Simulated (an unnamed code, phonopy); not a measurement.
# LiF (Griceite): optical frequency at Gamma without the LO-TO term against V/V0, fitted and tested on a withheld row

System: LiF (Griceite), 1 Li and 1 F in the cell, space group Fm-3m. Cell as run: a = 2.764, b = 2.764, c = 2.764 Å, angles 60.0, 60.0, 60.0°, 2 atoms. From the study “LiF (Griceite, Fm-3m): phonons against volume”.

Method: DFT LDA, scalar-relativistic, plane waves, PAW (unnamed code). Settings shared by all rows: cutoff 420 eV.

Computed values, one withheld:

| V/V0 | optical frequency at Gamma without the LO-TO term (cm⁻¹) |
| --- | --- |
| 0.97 | 366.51 |
| 0.985 | 352.72 |
| 1 | ? |
| 1.015 | 325.97 |
| 1.03 | 312.93 |
| 1.05 | 295.93 |

**Question.** Fit the rows given and predict the optical frequency at Gamma without the LO-TO term at V/V0 = 1.

**Law.** A mode with a constant Grüneisen parameter γ obeys ln ω = const − γ ln V, a straight line in u = ln(V/1.015). In symbols, ln ω = c0 + c1 u, with optical frequency at Gamma without the LO-TO term in cm⁻¹.

**Fit.** Least squares on 5 rows: the means are -0.0053556 for u and 5.79852 for ln ω; the sums about the means are Sxx = 0.0041777 and Sxy = -0.011245. So c1 = Sxy/Sxx = -2.6917 and c0 = 5.79852 − c1 × (-0.0053556) = 5.7841.

| V/V0 | u | ln ω | computed | fit | computed − fit |
| --- | --- | --- | --- | --- | --- |
| 0.97 | -0.045348 | 5.9040 | 366.51 | 367.294 | -0.784 |
| 0.985 | -0.030002 | 5.8657 | 352.72 | 352.432 | 0.288 |
| 1.015 | 0 | 5.7868 | 325.97 | 325.089 | 0.881 |
| 1.03 | 0.01467 | 5.7460 | 312.93 | 312.503 | 0.427 |
| 1.05 | 0.033902 | 5.6901 | 295.93 | 296.737 | -0.807 |

The slope gives γ = −c1 = 2.69: the frequency falls as the cell expands.

**Prediction.** At V/V0 = 1, u = -0.014889, the fit gives ln ω = 5.8242, so the law predicts 338.382 cm⁻¹. The computed value is 339.20 cm⁻¹, 0.818 above the prediction (0.2 % of it). The row lies between fitted rows, so this is an interpolation.

Measured cost of this study's runs, whether or not they are used above (unnamed code, LDA, LiF, 2 atoms, cutoff 420 eV), all on 4 threads of Arm Neoverse V2, shared host:

| run | k-mesh | q-mesh | runs | wall time |
| --- | --- | --- | --- | --- |
| SCF | 8×8×8 | – | 1 | 0.71 s |
| cell relaxation | 10×10×10 | – | 2 | 0.45 to 1.8 s each |
| cell relaxation | 12×12×12 | – | 1 | 0.51 s |
| DFPT phonons | 12×12×12 | 4×4×4 | 6 | 31 to 32 s each |
| SCF | 12×12×12 | – | 5 | 0.26 to 0.76 s each |

[Hosts, paths, dates, database ids (printed as entryN), source tags and the programs' standing remarks are cut or masked in the printed files.]

[A step with changed settings may run another functional than the one named; its input shows which.]
